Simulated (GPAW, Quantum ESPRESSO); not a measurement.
# Near-edge structure at the Al K edge of AlWO4 (Cmmm), part 5 of 5

Aim: the Al K edge of AlWO4 (Cmmm) by two routes, a Lanczos recursion (XSpectra) and a sum over empty bands (GPAW), to see which features are robust.

Quantum ESPRESSO 7.5 and GPAW 26.7.0; core-hole supercells, plane-wave PAW LDA.

So far. Step 10 (The field without a hole (GPAW)): The mesh shows no gap, so the system is treated as a metal and the core electron is put at the Fermi level (neutral cell). Step 11 (Spectrum without a core hole, Al atom 2 (GPAW)): Main maxima below 24 eV (height): 0.9 eV (0.15), 7.8 eV (0.52) and 13.2 eV (2.99). 

## (13) Spectrum with XCH, Al atom 2 (GPAW)

Level of this step: X-ray absorption from dipole matrix elements to empty bands, plane-wave PAW LDA (GPAW).

The holes are 6.6 Å apart. The excited electron is kept in the cell, where it fills the lowest empty states and screens the hole. After the field has converged, empty bands are computed with the density fixed and the dipole matrix elements are summed.

File xas.py:

```python
import numpy as np
from ase import Atoms
from ase.parallel import parprint, paropen
from gpaw import GPAW, PW, FermiDirac, Mixer, MixerDif, setup_paths
from gpaw.test import gen
setup_paths.insert(0, '.')
gen('Al', name='fch1s', xcname='LDA', corehole=(1, 0, 1), write_xml=True)
from gpaw.mpi import world
world.barrier()

atoms = Atoms('W5Al5O20',
    cell=[[0, 6.64345056, 0],
     [-6.34346862, 0, 2.82216346],
     [3.17173431, -3.32172528, 5.64432692]],
    scaled_positions=[[0.1, 0.1, 0.2],
     [0.3, 0.3, 0.6],
     [0.7, 0.7, 0.4],
     [0.5, 0.5, 0],
     [0.9, 0.9, 0.8],
     [0.1, 0.6, 0.2],
     [0.3, 0.8, 0.6],
     [0.7, 0.2, 0.4],
     [0.5, 0, 0],
     [0.9, 0.4, 0.8],
     [0.38470739, 0.6, 0.2],
     [0.58470739, 0.8, 0.6],
     [0.98470739, 0.2, 0.4],
     [0.78470739, 0, 0],
     [0.18470739, 0.4, 0.8],
     [0.81529261, 0.6, 0.2],
     [0.01529261, 0.8, 0.6],
     [0.41529261, 0.2, 0.4],
     [0.21529261, 0, 0],
     [0.61529261, 0.4, 0.8],
     [0.23965927, 0.54136292, 0.47931854],
     [0.43965927, 0.74136292, 0.87931854],
     [0.83965927, 0.14136292, 0.67931854],
     [0.63965927, 0.94136292, 0.27931854],
     [0.03965927, 0.34136292, 0.07931854],
     [0.16034073, 0.85863708, 0.32068146],
     [0.36034073, 0.05863708, 0.72068146],
     [0.76034073, 0.45863708, 0.52068146],
     [0.56034073, 0.25863708, 0.12068146],
     [0.96034073, 0.65863708, 0.92068146]],
    pbc=True)
atoms.calc = calc = GPAW(legacy_gpaw=True, mode=PW(500, force_complex_dtype=True), xc='LDA', setups={5: 'fch1s'},
    kpts={'size': (4, 3, 4), 'gamma': True}, occupations=FermiDirac(0.1),
    charge=-1, mixer=Mixer(0.1, 5, 50), maxiter=150,
    convergence={'density': 0.0001, 'eigenstates': 1e-6}, txt='scf.txt')
energy = atoms.get_potential_energy() + calc.get_reference_energy()
ef = calc.get_fermi_level()
out = dict(energy=energy, fermi=ef, forces=atoms.get_forces().tolist())
parprint(f'all-electron energy {energy:.4f} eV, Fermi level {ef:.4f} eV')
ev = np.array([[calc.get_eigenvalues(k, s) for k in range(len(calc.get_ibz_k_points()))] for s in range(calc.get_number_of_spins())])
out['homo'], out['lumo'], out['counts'] = ev[ev < ef].max(), ev[ev > ef].min(), sorted(set((ev < ef).sum((0, 2)).tolist()))
out['filled'] = (ev[:, 0] < ef).sum(1).tolist()

from ase.units import Ha
from gpaw.xas import dipole_matrix_elements
nb = int(calc.get_number_of_electrons() / 2) + 204
top, nb = nb, nb + 8 + nb // 12
nscf = calc.fixed_density(kpts={'size': (4, 4, 4), 'gamma': True}, nbands=nb,
    convergence={'bands': top, 'eigenstates': 5e-3}, maxiter=60, txt='nscf.txt')
cell = atoms.cell.array
ops = [cell.T @ U.T @ np.linalg.inv(cell.T) for U in nscf.wfs.kd.symmetry.op_scc]
E = np.arange(-6, 34, 0.1)
fwhm = np.interp(E, [4, 25], [0.9, 3.5])
Y, X, zero, highest = 0, 0, 1e9, 1e9
for spin in range(nscf.get_number_of_spins()):
    wfs = nscf.wfs
    mine = wfs.bd.get_slice()  # this rank's bands
    A = dipole_matrix_elements(wfs.setups[5])
    eps = np.zeros((wfs.kd.nibzkpts, nb))
    d = np.zeros((3, A.shape[1], wfs.kd.nibzkpts, nb), complex)
    for kpt in wfs.kpt_u:
        if kpt.s == spin and 5 in kpt.P_ani:
            eps[kpt.k, mine] = kpt.eps_n * Ha
            d[:, :, kpt.k, mine] = (kpt.weight * wfs.nspins / 2) ** 0.5 * np.inner(A, kpt.P_ani[5])
    world.sum(eps)
    world.sum(d)
    T = np.einsum('amkn,bmkn->abkn', d, d.conj()).real
    T = sum(np.einsum('ai,ijkn,bj->abkn', R, T, R) for R in ops) / len(ops)
    empty = eps > ef
    zero, highest = min(zero, eps[empty].min()), min(highest, eps[:, top - 1].min())
    lines = [(eps, T, empty)] if spin == 0 else lines + [(eps, T, empty)]
for eps, T, empty in lines:
    f = np.einsum('aakn->akn', T).reshape(3, -1)
    x = eps.ravel() - zero
    w = np.interp(x, E, fwhm) / 2.35482
    g = np.exp(-0.5 * ((E[:, None] - x) / w) ** 2) / (w * (2 * np.pi) ** 0.5)
    Y = Y + (f * empty.ravel()) @ g.T
    X = X + (f * ~empty.ravel()) @ g.T
out.update(E=E.round(2).tolist(), xas=Y.tolist(), xes=X.tolist(), zero=zero, valid=highest - zero, nk=len(eps), nb=nb)
for i in range(0, len(E), 10):
    parprint(f'{E[i]:7.2f}', *(f'{v:10.3e}' for v in Y[:, i]))
import json
with paropen('out.json', 'w') as f:
    json.dump(out, f)
```

Launch:

```sh
$ OMP_NUM_THREADS=1 mpirun -n 4 gpaw python xas.py
```

Numbers of over 12 decimals in the logs are rounded to 6 here.

Output:

```text
Input parameters:
  charge: -1
  convergence: {density: 0.0001,
                eigenstates: 1e-06}
  kpts: {gamma: True,
         size: (4, 3, 4)}
  maxiter: 150
  mixer: {backend: pulay,
          beta: 0.1,
          method: separate,
          nmaxold: 5,
          weight: 50}
  mode: {ecut: 500.0,
         force_complex_dtype: True,
         name: pw}
  occupations: {fixmagmom: False,
                name: fermi-dirac,
                width: 0.1}
  setups: {5: fch1s}

Initialize ...

[... PAW data sets ...]

Reference energy: -2264457.760321  # eV

Spin-paired calculation

[... convergence settings ...]
Symmetries present (total): 2
  [... symmetry matrices ...]

48 k-points: 4 x 3 x 4 Monkhorst-Pack grid + [1/8,0.000000,1/8]
17 k-points in the irreducible part of the Brillouin zone
       k-points in crystal coordinates                weights
   0:     0.00000000    0.00000000    0.00000000          1/48
   1:     0.00000000    0.00000000    0.25000000          2/48
   2:     0.00000000    0.00000000    0.50000000          1/48
   3:     0.00000000    0.33333333   -0.25000000          2/48
   4:     0.00000000    0.33333333    0.00000000          2/48
   5:     0.00000000    0.33333333    0.25000000          2/48
   6:     0.00000000    0.33333333    0.50000000          2/48
   7:     0.25000000    0.00000000    0.00000000          4/48
   8:     0.25000000    0.00000000    0.50000000          4/48
   9:     0.25000000    0.33333333   -0.25000000          4/48
          ...
  16:     0.50000000    0.33333333    0.50000000          4/48

Wave functions: Plane wave expansion
  Cutoff energy: 500.000 eV
  Number of coefficients (min, max): 7518, 7562
  Pulay-stress correction: 0.000000 eV/Ang^3 (de/decut=0.000000)
  Using FFTW library
  Wavefunction extrapolation:
    Improved wavefunction reuse through dual PAW basis

Occupation numbers: Fermi-Dirac:
  width: 0.1000  # eV

Eigensolver
   Davidson(niter=2)

Densities:
  Coarse grid: 40*36*40 grid
  Fine grid: 80*72*80 grid
  Total Charge: 0.000000

Density mixing:
  Method: separate
  Backend: pulay
  Linear mixing parameter: 0.1
  old densities: 5
  Width of damping distribution: 1.1
  Damping of long wavelength oscillations: 50

[... Hamiltonian set-up ...]
Number of atoms: 30
Number of atomic orbitals: 165
Number of bands in calculation: 128
Number of valence electrons: 206
Bands to converge: occupied

... initialized

Initializing position-dependent things.

Density initialized from atomic densities
Creating initial wave functions:
  128 bands from LCAO basis set

               W    O

                O      Al
              O       O
          O  AlWO   O   O O
            O       O  Al
          O   O O    W    O
             AlW    O O
                        O
                O    W Al
                      O

Atomic positions and initial magnetic moments

Positions:
   0 W     -0.000000    0.000000    1.411082    ( 0.0000,  0.0000,  0.0000)
   1 W      0.000000   -0.000000    4.233245    ( 0.0000,  0.0000,  0.0000)
   2 W     -3.171734    3.321725    4.233245    ( 0.0000,  0.0000,  0.0000)
   3 W     -3.171734    3.321725    1.411082    ( 0.0000,  0.0000,  0.0000)
   4 W     -3.171734    3.321725    7.055409    ( 0.0000,  0.0000,  0.0000)
   5 Al    -3.171734    0.000000    2.822163    ( 0.0000,  0.0000,  0.0000)
   6 Al    -3.171734   -0.000000    5.644327    ( 0.0000,  0.0000,  0.0000)
[...]
27 O     -1.257887    3.321725    4.233245    ( 0.0000,  0.0000,  0.0000)
  28 O     -1.257887    3.321725    1.411082    ( 0.0000,  0.0000,  0.0000)
  29 O     -1.257887    3.321725    7.055409    ( 0.0000,  0.0000,  0.0000)

Unit cell:
           periodic     x           y           z      points  spacing
  1. axis:    yes    0.000000    6.643451    0.000000    40     0.1476
  2. axis:    yes   -6.343469    0.000000    2.822163    36     0.1920
  3. axis:    yes    3.171734   -3.321725    5.644327    40     0.1612

  Lengths:   6.643451   6.942925   7.276825
  Angles:   94.757864 117.160202  90.000000

Effective grid spacing dv^(1/3) = 0.1728

iter:   1  -310.670325
iter:   2  -293.712943   -0.86  -0.89
iter:   3  -281.556803   -0.48  -1.01
iter:   4  -281.282513   -1.98  -1.35
iter:   5  -281.244021   -1.90  -1.40
iter:   6  -280.988212   -2.14  -1.72
iter:   7  -280.968807   -2.45  -2.11
iter:   8  -280.864058   -2.93  -2.23
iter:   9  -280.857903   -4.08  -2.64
iter:  10  -280.856042c  -4.24  -2.85
iter:  11  -280.855686c  -5.26  -3.15
iter:  12  -280.855695c  -5.43  -3.33
iter:  13  -280.855688c  -6.21c -3.48
iter:  14  -280.855662c  -5.96  -3.54
iter:  15  -280.855663c  -6.94c -3.99
iter:  16  -280.855658c  -7.49c -4.36c

Converged after 16 iterations.

Dipole moment: (-0.260300, -1.071153, -0.140185) |e|*Ang

Energy contributions relative to reference atoms: (reference = -2264457.760321)

Kinetic:       +158.788154
Potential:     -170.961548
External:        +0.000000
XC:            -268.596772
Entropy (-ST):   -0.243413
Local:           +0.036214
SIC:             +0.000000
--------------------------
Free energy:   -280.977365
Extrapolated:  -280.855658

Showing only first 2 kpts
 Kpt  Band  Eigenvalues  Occupancy
  0   101      8.42234    1.98212
  0   102      8.56080    1.93047
  0   103      9.25392    0.05281
  0   104      9.29768    0.03442

  1   101      7.69429    1.99999
  1   102      8.86265    1.15149
  1   103      9.13611    0.16193
[...]
Fermi level: 8.89318

No gap
No difference between direct/indirect transitions

Forces in eV/Ang:
  0 W     0.00008    0.00000    0.00001
  1 W     1.40941    0.00000   -0.36189
  2 W    -0.08562    0.00000    0.58173
  3 W     0.08547    0.00000   -0.58175
  4 W    -1.40936    0.00000    0.36189
  5 Al   -0.00015    0.00000    0.00013
  6 Al   -0.02844    0.00000    0.64624
[...]
27 O    -0.52858    0.00000    0.02248
 28 O    -0.63036    0.00000    0.04675
 29 O     1.48574    0.00000    1.35955
Scalar-relativistic atomic LDA calculation for Al (Aluminium, Z=13)
Core hole in 1s state (1s occupation: 1.0)
450 radial gridpoints.
|------------------------------------------------|
|------------------------------------------------|
[... the atom generator's iteration count ...]

Energy contributions:
-------------------------
Kinetic:     +183.893595
XC:           -14.209497
Potential:   -353.628519
-------------------------
Total:       -183.944421

state      eigenvalue         ekin         rmax
-----------------------------------------------
1s^1.0 :   -60.362648    82.057235        0.077
2s^2.0 :    -5.188665    12.296859        0.473
2p^6.0 :    -3.893101    12.072890        0.390
3s^2.0 :    -0.683483     1.740987        1.779
3p^1.0 :    -0.437761     1.323330        2.009
-----------------------------------------------
(units: Bohr and Hartree)

Generating PAW setup
Kinetic energy of the core from tauc = 179.402319
Cutoffs:
rc(s)=2.050
rc(p)=2.050
rc(d)=2.050
rc(vbar)=1.845
rc(comp)=2.050
rc(nct)=2.050

Kinetic energy of the core states: 179.088292
Charge: 1.0
Core electrons: 9.0
Valence electrons: 3.0
Pseudo-core charge: 0.169630
Shape function alpha=2.380
Pseudo-electron charge 3.431685
state    eigenvalue         norm
--------------------------------
3s(2) :    -0.683483     1.126964
*s    :     0.316517
3p(1) :    -0.437761     1.008127
*p    :     0.562239
*d    :     0.000000
--------------------------------

Diagonalizing with gridspacing h=0.050

state   all-electron     PAW
-------------------------------
3s:      -0.683483    -0.683641
3p:      -0.437761    -0.437937
*d:                   -0.137096
*f:                   -0.021062
-------------------------------
<dir> UserWarning: Initial realspace grid (35,36,40) inconsistent with symmetries.
  warnings.warn(
<dir> UserWarning: Using symmetrized grid: (40,36,40).

  warnings.warn('Using symmetrized grid: ({},{},{}).\n'.format(*N_c))
<dir> UserWarning: Initial realspace grid (35,36,40) inconsistent with symmetries.
  warnings.warn(
<dir> UserWarning: Initial realspace grid (35,36,40) inconsistent with symmetries.
  warnings.warn(
<dir> UserWarning: Initial realspace grid (35,36,40) inconsistent with symmetries.
  warnings.warn(
<dir> UserWarning: Using symmetrized grid: (40,36,40).

  warnings.warn('Using symmetrized grid: ({},{},{}).\n'.format(*N_c))
<dir> UserWarning: Using symmetrized grid: (40,36,40).

  warnings.warn('Using symmetrized grid: ({},{},{}).\n'.format(*N_c))
<dir> UserWarning: Using symmetrized grid: (40,36,40).

  warnings.warn('Using symmetrized grid: ({},{},{}).\n'.format(*N_c))
all-electron energy -2264738.6160 eV, Fermi level 8.8932 eV
[...]
31.00  7.121e-06  5.943e-06  6.509e-06
  32.00  6.316e-06  5.484e-06  5.786e-06
  33.00  5.376e-06  5.443e-06  4.630e-06
```

Hardware: 4 MPI ranks of Arm Neoverse V1, shared host.

The Al K spectrum, Al atom 2, excited-electron core hole (neutral cell) (energy from the lowest empty level; intensity scaled to a mean of 1 over the first 20 eV; polarised curves are means over the symmetry-equivalent atoms):

```tsv
E (eV)	isotropic	ε ∥ x	ε ∥ y	ε ∥ z
-2.00	0.00	0.00	0.00	0.00
-1.25	0.00	0.00	0.00	0.00
-0.50	0.02	0.03	0.02	0.01
0.25	0.16	0.21	0.11	0.18
1.00	0.18	0.14	0.12	0.28
1.75	0.06	0.04	0.10	0.03
2.50	0.01	0.01	0.03	0.01
3.25	0.01	0.00	0.02	0.02
4.00	0.22	0.01	0.33	0.32
4.75	0.82	0.10	1.38	0.98
5.50	1.17	1.55	0.96	0.99
6.25	2.03	4.84	0.52	0.72
7.00	1.59	2.69	1.16	0.91
7.75	1.92	1.16	2.58	2.01
8.50	3.01	1.73	3.87	3.43
9.25	3.15	2.24	3.71	3.49
10.00	2.54	2.18	2.72	2.73
10.75	2.02	1.73	1.85	2.48
11.50	1.48	1.17	1.09	2.17
12.25	1.03	0.70	0.68	1.73
13.00	0.71	0.50	0.50	1.11
13.75	0.52	0.55	0.45	0.58
14.50	0.48	0.67	0.48	0.30
15.25	0.51	0.73	0.61	0.19
16.00	0.52	0.70	0.71	0.16
16.75	0.52	0.63	0.70	0.22
17.50	0.51	0.57	0.62	0.35
18.25	0.52	0.50	0.55	0.50
19.00	0.51	0.43	0.48	0.61
19.75	0.46	0.38	0.41	0.60
20.50	0.40	0.36	0.34	0.51
21.25	0.35	0.38	0.29	0.38
22.00	0.31	0.39	0.26	0.28
22.75	0.29	0.38	0.24	0.23
23.50	0.28	0.36	0.25	0.22
24.25	0.29	0.34	0.28	0.24
25.00	0.32	0.35	0.33	0.28
25.75	0.37	0.38	0.40	0.33
26.50	0.44	0.43	0.49	0.38
27.25	0.52	0.50	0.60	0.45
28.00	0.60	0.59	0.70	0.51
28.75	0.68	0.68	0.76	0.59
29.50	0.72	0.75	0.75	0.66
30.25	0.73	0.78	0.70	0.70
31.00	0.70	0.76	0.64	0.70
31.75	0.65	0.70	0.60	0.65
```

Main maxima below 24 eV (height): 0.7 eV (0.21), 6.4 eV (2.05) and 8.9 eV (3.26). 

The total-energy difference is 1564.89 eV. With the free-atom term of -13.88 eV for this edge, the photon energy is 1551.01 eV.

## (14) The two programs side by side

The line shapes differ (Lorentzian half width 0.4 eV up to 4 eV, rising linearly to 1.75 eV at 25 eV (not a setting of the program: the run's 0.4 eV curve was folded afterwards with a further Lorentzian above 4 eV), against Gaussian full width 0.9 eV up to 4 eV, rising linearly to 3.5 eV at 25 eV), so both get a further Gaussian of 1.5 eV full width before they are compared; the Lorentzian tails remain.

```tsv
E (eV)	XSpectra	GPAW
-2.00	0.05	0.00
-1.25	0.07	0.01
-0.50	0.11	0.05
0.25	0.17	0.13
1.00	0.19	0.14
1.75	0.18	0.08
2.50	0.19	0.04
3.25	0.30	0.09
4.00	0.56	0.34
4.75	0.94	0.77
5.50	1.35	1.28
6.25	1.67	1.68
7.00	1.81	1.80
7.75	2.08	2.13
8.50	2.42	2.73
9.25	2.44	2.90
10.00	2.15	2.54
10.75	1.78	2.02
11.50	1.41	1.51
12.25	1.10	1.08
13.00	0.86	0.76
13.75	0.71	0.57
14.50	0.63	0.51
15.25	0.60	0.51
16.00	0.58	0.52
16.75	0.57	0.52
17.50	0.55	0.52
18.25	0.54	0.51
19.00	0.51	0.50
19.75	0.48	0.46
20.50	0.44	0.41
21.25	0.41	0.36
22.00	0.39	0.32
22.75	0.38	0.29
23.50	0.38	0.28
24.25	0.39	0.29
25.00	0.41	0.33
25.75	0.45	0.38
26.50	0.49	0.44
27.25	0.54	0.52
28.00	0.59	0.60
28.75	0.64	0.67
29.50	0.66	0.71
30.25	0.66	0.72
31.00	0.63	0.69
31.75	0.60	0.65
```

```tsv
	XSpectra	GPAW
k mesh of the spectrum	5×5×5	4×4×4
cutoff (eV)	680	500
highest intensity below 16 eV after the common broadening, eV (height)	9.0 (2.48)	9.1 (2.92)
zero, corrected photon energy (eV)	1551.1	1551.0
core time, hole field and spectrum	2.1 h	-
```

## (15) What the core hole does

XSpectra's curves. Both curves are counted from their own zero, so only the shift of weight within the empty states shows.

```tsv
E (eV)	no hole	XCH
-2.0	0.02	0.03
-1.0	0.03	0.04
0.0	0.08	0.13
1.0	0.14	0.18
2.0	0.07	0.11
3.0	0.05	0.14
4.0	0.08	0.36
5.0	0.23	0.94
6.0	0.27	1.78
7.0	0.37	1.40
8.0	0.52	2.16
9.0	0.51	3.09
10.0	0.86	2.37
11.0	1.16	1.73
12.0	2.19	1.21
13.0	2.81	0.74
14.0	2.91	0.54
15.0	2.19	0.57
16.0	1.35	0.61
17.0	1.25	0.49
18.0	1.12	0.63
19.0	1.33	0.55
20.0	1.13	0.48
21.0	0.92	0.38
22.0	0.71	0.36
23.0	0.58	0.30
24.0	0.47	0.31
25.0	0.44	0.36
26.0	0.53	0.47
27.0	0.57	0.52
28.0	0.57	0.68
29.0	0.78	0.83
30.0	0.99	0.87
31.0	1.06	0.74
32.0	1.08	0.62
```

With each curve scaled to its own mean, the area from −2 to 6 eV with the hole is 2.7 against 0.8, and the centre of weight from −1 to 20 eV moves by -3.6 eV: the hole pulls the absorber's empty states down.

## (16) Results

```json
{"absorber and edge": "Al K, atom 2 of the ground-state input (counted from 1)", "surroundings": "6 O at 1.89 Å (octahedral, site symmetry mmm)", "highest intensity below 16 eV (XSpectra, narrow line)": "8.7 eV above the zero, height 3.33", "photon energy of the zero, with the added terms": "1551.1 eV (raw 1565.0 eV; LDA puts this hole about 7 eV below PBE, itself good to a few eV)"}
```

What this shows: The two programs agree on the overall shape: 13 % r.m.s. remains over the first 14 eV after a relative shift of 0.2 eV, and their photon-energy zeros differ by 0.1 eV. What differs may come from the PAW partial waves, meshes, cutoffs and line shapes. In XSpectra the Al K edge of atom 2, with 6 O at 1.89 Å (octahedral, site symmetry mmm), has its highest intensity of the first 16 eV at 8.7 eV above the zero, near 1560 eV in photon energy (LDA puts this hole about 7 eV below PBE, itself good to a few eV), 3.3 times the mean level of the first 20 eV (Lorentzian half width 0.4 eV). In XSpectra: With each curve scaled to its own mean, the area from −2 to 6 eV with the hole is 2.7 against 0.8, and the centre of weight from −1 to 20 eV moves by -3.6 eV: the hole pulls the absorber's empty states down. In GPAW: With each curve scaled to its own mean, the area from −2 to 6 eV with the hole is 2.3 against 0.6, and the centre of weight from −1 to 20 eV moves by -3.6 eV: the hole pulls the absorber's empty states down. In XSpectra, at the Al K edge of atom 2 polarisation matters most near 6.3 eV, where the curves differ by 4.0 on this scale. 3 further runs of this session are left out of this account as redundant. The primitive cell holds an odd number of electrons, so a spin-paired run has to come out metallic; that is right for a metal, but some such compounds are magnetic or distorted insulators. The structure is a computed Materials Project entry and may be a hypothetical form.

[Banner, clock and machine lines of the logs are left out without a mark of their own.]

[Logs are printed without paths, hosts, clocks, repeated set-up lines and the standing remarks that a program may print on its own settings, such as how far it seeks lower states.]

[Hosts, paths, dates, database ids (printed as entryN), source tags and the programs' standing remarks are cut or masked in the printed files.]

[Lists of maxima count a maximum above −3 eV only where it reaches 4 % of the highest in the window and stands out from its surroundings by 2 % of it (1.5 % where it reaches 55 %); shoulders and weaker maxima are passed over, and of the rest the first, up to two pre-edge ones and the few strongest are named.]
